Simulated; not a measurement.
# Rutile TiO₂: the quasiparticle factor Z and the static Coulomb hole from a one-pole model of screening

## Problem

Corrections to the band edges of rutile TiO₂ matter wherever its absorption onset or its alignment with another material is predicted. In first-order quasiparticle theory, the difference between the self-energy and the Kohn-Sham exchange-correlation potential is multiplied by a renormalisation factor Z before it shifts a level. A full calculation obtains Z from the frequency dependence of the screened interaction. Here that dependence is replaced by a single plasmon pole at each wavenumber q, fixed by the static inverse dielectric function and the f-sum rule.

| quantity | symbol | value | unit | origin |
| --- | --- | --- | --- | --- |
| volume of the cell | V | 62.37 | Å³ | from the cell |
| valence electrons in the cell: 2 Ti × 4 + 4 O × 6 | N | 32 | – | counted from the periodic table |
| origin of the cell | cell | measured (diffraction) | – | structure |
| k-point mesh of the calculation | k | 4×4×6 | – | setting of the run |
| Kohn-Sham gap on the mesh | E_g | 2.231 | eV | computed [1] |
| electrons treated explicitly in the calculation | N_calc | 48 | – | computed [1] |
| width of the intervals in q | Δq | 0.5 | 1/Å | chosen condition |

[1] Computed: unnamed code, G0W0 on r2SCAN, plane waves, PAW.

Constants: ħ^2/2m_0 = 3.81 eV Å²; e^2/4πε_0 = 14.4 eV Å.

The starting structure of the calculation came from the Crystallography Open Database. The static 1/ε is listed by wavenumber in the solution.

1. Find the plasma energy of the valence electrons.
2. Find the pole energies, the slope of the self-energy at the band edges, and Z.
3. Find the depth of the static Coulomb hole.
4. Compare Z with a full-frequency calculation and decide which approximation controls the error.

## Plasma energy

The valence-electron density is

n = N/V = 32 / 62.37 Å³ = 0.5131 Å⁻³.

With e² written for e²/4πε₀ = 14.4 eV Å, the free-electron plasma energy follows from

(ħω_p)² = 8πn e² (ħ²/2m₀)

ħω_p = √(8π × 0.5131 Å⁻³ × 14.4 eV Å × 3.81 eV Å²) = 26.60 eV.

## From one pole to the slope

The correlation part of the screened interaction is v(q)[ε⁻¹(q,ω) − 1]. The one-pole approximation is

ε⁻¹(q,ω) − 1 = ω_p² / (ω² − ω̃²).

At high frequency this obeys the f-sum rule. At ω = 0 it must give the static value, so

ω̃ = ω_p / √(1 − ε⁻¹), with ε⁻¹ now the static function of q.

In the self-energy, each intermediate state of energy ε′ contributes a pole at ε′ + ħω̃ if empty and at ε′ − ħω̃ if filled. Its weight is v(q)(1 − ε⁻¹)ħω̃/2 times a squared overlap. At a band edge of energy ε, both kinds give a negative slope, −weight/(ħω̃ + |ε′ − ε|)².

Two further approximations close the sum. The crystal is treated as homogeneous, so only the diagonal of ε⁻¹ enters. The energy |ε′ − ε| is replaced by the recoil R = ħ²q²/2m₀, after which completeness sets the summed overlaps to one. Since ∫d³q/(2π)³ 4πe²/q² = (2e²/π)∫dq,

−Σ′ = (2e²/π) ∫dq (1 − ε⁻¹) ħω̃ / [2(ħω̃ + R)²]

Z = 1 / (1 − Σ′).

For the first interval, centred at q = 0.25 Å⁻¹:

ħω̃ = 26.60 eV / √(1 − 0.169) = 29.2 eV

R = 3.81 eV Å² × (0.25 Å⁻¹)² = 0.238 eV

integrand = (1 − 0.169) × 29.2 / [2 × (29.2 + 0.238)²] = 0.0140 eV⁻¹.

The other rows follow in the same way.

static RPA inverse dielectric function (diagonal, interpolated between bins of ∣q+G∣, with 1/ε∞ at q = 0) and the integrand (computed: unnamed code, G0W0 on r2SCAN, plane waves, PAW):

| q (1/Å) | 1/ε | ħω̃ (eV) | recoil (eV) | integrand (1/eV) |
| --- | --- | --- | --- | --- |
| 0.25 | 0.169 | 29.2 | 0.238 | 0.0140 |
| 0.75 | 0.261 | 30.9 | 2.14 | 0.0104 |
| 1.25 | 0.394 | 34.2 | 5.95 | 0.00643 |
| 1.75 | 0.528 | 38.7 | 11.7 | 0.00360 |
| 2.25 | 0.641 | 44.4 | 19.3 | 0.00196 |
| 2.75 | 0.730 | 51.2 | 28.8 | 0.00108 |
| 3.25 | 0.795 | 58.7 | 40.2 | 6.15×10⁻⁴ |
| 3.75 | 0.840 | 66.5 | 53.6 | 3.69×10⁻⁴ |
| 4.25 | 0.875 | 75.2 | 68.8 | 2.27×10⁻⁴ |

The last column adds up to 0.0387 eV⁻¹. With intervals of width 0.5 Å⁻¹,

−Σ′ = (2 × 14.4 eV Å/π) × 0.0387 eV⁻¹ × 0.5 Å⁻¹ = 0.177

Z = 1 / (1 + 0.177) = 0.850.

The model therefore moves a weight of 0.15 from the quasiparticle peak to satellites and background.

## Static Coulomb hole

An electron at rest feels half the potential that its own screening charge produces at its position:

Σ_COH = −(e²/π) ∫dq (1 − ε⁻¹).

Subtracting each value in the second column from one and adding the results gives 3.77, so

Σ_COH = −(14.4 eV Å/π) × 3.77 × 0.5 Å⁻¹ = −8.64 eV.

This is the depth up to the end of the last interval in the table, where the integrand has not yet died out. Continuing the last row as q⁻⁴ or as q⁻² deepens the hole by roughly 1 or 2 eV. The static limit itself errs the other way as an estimate of correlation energy: including recoil multiplies the contribution of an empty state by ħω̃/(ħω̃ + R), which is about one half in the last row.

## Comparison with the full frequency dependence

| quantity | model | reference value | unit | model less reference |
| --- | --- | --- | --- | --- |
| Z, against G₀W₀ with full frequency dependence at the valence-band top | 0.850 | 0.718 (a) | – | +0.132 (+18.4 %) |
| Z, against the conduction-band bottom | 0.850 | 0.726 (a) | – | +0.124 (+17.1 %) |
| slope, against the mean of the two edges | 0.177 | 0.385 (a) | – | −0.208 (−54 %) |

(a) Full calculation, as in [1].

The reference is a computed G₀W₀ result based on r2SCAN. The model's Z is too large by 0.132 at the valence-band top and by 0.124 at the conduction-band bottom. The slope shows the failure more plainly: 0.177 against 0.385, less than half. Because the static screening comes from the same calculation, the test bears on the frequency model, the closure over states and the neglect of crystal inhomogeneity.

**The recoil alone does not explain the miss.** Removing it altogether multiplies each integrand by (1 + R/ħω̃)² and raises the slope by only about a third. No other choice of the positive energies |ε′ − ε| could raise it further with these poles, so most of the deficit remains.

**The single pole errs in the observed direction.** Divide the static strength at one q among several poles ω_i with positive fractions a_i. The static limit and the sum rule require

Σa_i = 1 and Σa_i ω_i² = ω̃².

With recoil neglected, the slope is proportional to Σa_i/ω_i. Since 1/ω is a convex function of ω², this sum cannot be smaller than 1/ω̃: one pole gives the smallest slope compatible with the two constraints. In rutile, transitions from O 2p to Ti 3d states begin near the Kohn-Sham gap of 2.231 eV, far below any pole in the table. As an illustration, placing three tenths of the static strength at a third of ω̃, and moving the rest upward to keep the sum rule, raises the recoil-free slope by roughly a half. With the recoil kept, the gain is smaller.

The single pole is therefore the likeliest main cause, but this is argued, not shown: the split is an assumed one, and with the recoil kept it covers only about a quarter of the deficit. The two approximations also act together, since the recoil suppresses the contribution of a low pole more strongly than that of a high one. Local fields around the ions may supply some of the remainder; that is conjecture. The difference between the two band edges is a minor matter, since their reference values differ by only 0.008.

For correcting band edges, the one-pole Z is too crude here: with the same self-energy difference, it would make the shift 17 to 18 % larger than the reference Z does.

## What limits the accuracy

A modest common shift of the poles does not repair Z. For a common relative shift of all poles, the logarithmic derivative of each integrand is −(ħω̃ − R)/(ħω̃ + R). Its weighted average is about −0.8, so lowering every pole by 10 % raises the slope by about 8 % and lowers Z by only about 0.01.

The electron count enters through ω̃ ∝ √N, so at fixed static screening the slope varies roughly as N^(−0.4). Using the 48 electrons treated explicitly in the calculation, instead of 32, would raise Z by about 0.02, away from the reference. The first improvement to try is a spread of excitation energies, not another value of N.

Cost of the run (G0W0, r2SCAN, TiO2, 6 atoms, k-mesh 4×4×6, cutoff 500 eV, 260 empty bands, screening cutoff 150 eV, contour deformation): 38 s of wall time on 1 × NVIDIA H100 80GB HBM3 (shared by up to 3 runs) with 3 threads of AMD EPYC 7R13 (Zen 3), shared host.
